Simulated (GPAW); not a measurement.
# TiS2: what the settings do to the optical spectrum, part 2 of 2

Aim: to see which settings the spectrum of TiS2 depends on, and what each costs. The cell comes from an older database entry, whose edges can differ from later determinations, mostly by under a per cent.

GPAW 26.7.0; DFT, LDA, plane-wave PAW (GPAW data sets), scalar-relativistic, RPA, optical limit.

So far. Step 5 (Tetrahedron sum): The conductivity's main peak above 1 eV goes from 4.59 to 4.55 eV, at about the same cost with the bands' step included (this step alone took 2 min, against 1.7 min). The two runs hold different numbers of directions, so their times don't compare closely. Step 7 (Fewer bands): The conductivity's main peak above 1 eV stays at 4.59 eV, at about the same cost with the bands' step included (this step alone took 55 s, against 1.7 min).

The database entry behind the starting cell is an old determination (1949), so it need not match the best structure at ambient conditions.

**8. Coarser mesh, 12×12×6**

The spectrum is a sum over the zone, so the mesh is the first thing to converge.

This step: DFT, LDA, plane-wave PAW (GPAW data sets), scalar-relativistic, bands at fixed density (GPAW 26.7.0).

Contents of nscf.py:

```python
from ase.dft.bandgap import bandgap
from gpaw import GPAW, FermiDirac

calc = GPAW('gs.gpw').fixed_density(kpts={'size': (12, 12, 6), 'gamma': True}, nbands=47, convergence={'bands': 41},
                                    occupations=FermiDirac(0.05), txt='nscf.txt')
print('gap (eV)', bandgap(calc, output=None)[0])
print('direct gap (eV)', bandgap(calc, direct=True, output=None)[0])
print('top band over the Fermi level (eV)', min(calc.get_eigenvalues(kpt=k)[40] for k in range(len(calc.get_ibz_k_points()))) - calc.get_fermi_level())
calc.write('full.gpw', mode='all')
```

Launch:

```sh
$ OMP_NUM_THREADS=1 python nscf.py
```

Numbers of over 12 decimals in the logs are rounded to 6 here.

What it wrote:

```text
Diagonalizing LCAO Hamiltonian
Converting LCAO to pw mode
convergence criteria:
- Maximum integral of absolute [eigenst]ate change: 4e-08 eV^2 / valence electron
maximum number of iterations: 150

SCF iterations
|iter     |      energy | eigst |  dens |
|iter:   1||             | +3.41 |       |
|iter:   2||             | +2.06 |       |
|iter:   3||             | +1.10 |       |
[...]
|iter:  11||             | -6.65 |       |
|iter:  12||             | -7.36 |       |
|iter:  13||             | -7.85c|       |
SCF steps: 13
  __  _  _
 | _ |_)|_||  |
 |__||  | ||/\| - 26.7.0

Versions:
  Python: 3.12.14
  ASE:    3.29.0
  Numpy:  2.5.5
  Scipy:  1.18.1
  Libxc:  7.0.0

Input parameters:
  mode=PW(ecut=500.0),
  convergence={'bands': 41},
  gpts=array([18, 18, 30]),
  kpts=MonkhorstPack(size=(12, 12, 6), gamma=True),
  maxiter=150,
  nbands=47,
  occupations=Occupations(name='fermi-dirac', width=0.05, fixmagmom=False),
  parallel={},
  xc=XC(name='LDA')

--- standard output ---
gap (eV) 0.0
direct gap (eV) 0.0
top band over the Fermi level (eV) 25.456008
```

Elapsed: 2.6 min, on 1 thread of Arm Neoverse V1, shared host; peak memory 0.29 GiB.

**9. Dielectric function on the coarser mesh, 12×12×6**

This step: DFT, LDA, plane-wave PAW (GPAW data sets), scalar-relativistic, RPA, optical limit (GPAW 26.7.0).

Contents of df.py:

```python
from gpaw.response.df import DielectricFunction

df = DielectricFunction('full.gpw', frequencies={'type': 'nonlinear', 'domega0': 0.03, 'omega2': 8},
                        ecut=50,
                        eta=0.1,
                        nbands=41,
                        rate=0.03,
                        txt='df.txt')
for direction in ['x']:
    df.get_dielectric_function(xc='RPA', direction=direction, filename=f'df_{direction}.csv')
```

Launch:

```sh
$ OMP_NUM_THREADS=1 python df.py
```

What it wrote:

```text
Using integrator: PointIntegrator
NonLinearFrequencyDescriptor(from 0.000 to 87.150 eV, 528 points)
Nonperiodic BCs:  [False False False]
Using integrator: PointIntegrator
NonLinearFrequencyDescriptor(from 0.000 to 87.150 eV, 528 points)
Nonperiodic BCs:  [False False False]
Using integrator: PointIntegrator

Calculating chi0 body with:
    Ground state adapter containing:
    Number of spins: 1
    Number of kpoints: 864
    Number of irreducible kpoints: 100
    Number of completely occupied states: 9
    Number of partially occupied states: 14

[...]
Integral kind: spectral function wings

Calculating drude chi0 with:
    Number of frequency points:528
    Plasma frequency decay rate: 0.03 eV

    Ground state adapter containing:
    Number of spins: 1
    Number of kpoints: 864
    Number of irreducible kpoints: 100
    Number of completely occupied states: 9
    Number of partially occupied states: 14

Symmetries of q_c:
    Direct symmetries (Uq -> q): 12
    Indirect symmetries (TUq -> q): 0
In total 12 allowed symmetries.

100 groups of equivalent kpoints. 88.425926% reduction.

Integral kind: intraband
Plasma frequency:
[[0.83-0.j 0.  +0.j 0.  +0.j]
 [0.  +0.j 0.83-0.j 0.  +0.j]
 [0.  +0.j 0.  +0.j 0.73+0.j]]
```

Wall time 28 s (1 thread); peak memory 0.26 GiB.

The sum runs over mesh points 0.18 Å⁻¹ apart with no interpolation, so peaks are partly noise of the mesh, and the Drude plasma energy, a sum over the Fermi surface, isn't converged.

The Im ε has structure finer than the step of the table below, so its rows give means over 0.5 eV, whole bins alone (the curve runs from 0.305 to 19.9 eV). Peaks (eV: height): base run 0.81: 14.9, 1.66: 24.4, 4.29: 10.1; dielectric function on the coarser mesh, 12×12×6 0.46: 14.6, 1.01: 20.2, 1.52: 25.3, 4.24: 10.7.

The runs together. The Im ε by photon energy; means over each step:

| photon energy (eV) | base run | dielectric function on the coarser mesh, 12×12×6 |
| --- | --- | --- |
| 1.0 | 14.3 | 15.5 |
| 1.5 | 21.4 | 22.1 |
| 2.0 | 15.1 | 13.3 |
| 2.5 | 6.61 | 7.51 |
| 3.0 | 8.05 | 8.03 |
| 3.5 | 9.06 | 8.96 |
| 4.0 | 9.44 | 9.43 |
| 4.5 | 9.80 | 9.90 |
| 5.0 | 7.68 | 7.54 |
| 5.5 | 5.54 | 5.54 |
| 6.0 | 4.73 | 4.73 |
| 6.5 | 3.08 | 3.06 |
| 7.0 | 1.89 | 1.87 |
| 7.5 | 1.75 | 1.78 |
| 8.0 | 2.29 | 2.21 |
| 8.5 | 3.02 | 3.12 |
| 9.0 | 3.65 | 3.56 |
| 9.5 | 3.98 | 3.89 |
| 10.0 | 3.62 | 3.91 |
| 10.5 | 2.75 | 2.52 |
| 11.0 | 2.47 | 2.50 |
| 11.5 | 2.22 | 2.29 |
| 12.0 | 2.08 | 2.06 |
| 12.5 | 1.94 | 1.88 |
| 13.0 | 1.77 | 1.82 |
| 13.5 | 1.88 | 1.86 |
| 14.0 | 1.80 | 1.77 |
| 14.5 | 1.60 | 1.64 |
| 15.0 | 1.29 | 1.25 |
| 15.5 | 1.03 | 1.06 |
| 16.0 | 0.950 | 0.948 |
| 16.5 | 0.894 | 0.889 |
| 17.0 | 0.890 | 0.861 |
| 17.5 | 0.864 | 0.889 |
| 18.0 | 0.889 | 0.891 |
| 18.5 | 0.834 | 0.828 |
| 19.0 | 0.729 | 0.737 |
| 19.5 | 0.578 | 0.576 |

**10. Outcome**

| Property | Result |
| --- | --- |
| main peak of the optical conductivity above 1 eV, first axis | 4.59 eV |

What this shows: The conductivity's main peak above 1 eV changes by under 1 % in “tetrahedron sum” and “fewer bands”. The carriers' damping of 0.03 eV is typed, not computed; it shapes the response at the lowest energies. The run has no spin polarisation; magnetic order or correlation, untested here, could change the spectrum. The sum runs over mesh points, so small or evenly spaced maxima can still be ripples of the mesh. In this version of GPAW the matrix elements of the optical limit are incomplete, which can lower ε − 1 by up to a tenth where first-row anions or d states rule, and shift it by more in d metals. GPAW's carrier term has the form −ωp²/(ω + i·rate)², which damps like twice the rate and fails at low energy, so the curves leave the lowest energies out.

[Machine, clock and banner lines and Python warnings are left out of the logs.]

[Logs are printed without paths, hosts, clocks, repeated set-up lines and the standing remarks that a program may print on its own settings, such as how far it seeks lower states.]

[Hosts, paths, dates, database ids (printed as entryN), source tags and the programs' standing remarks are cut or masked in the printed files.]
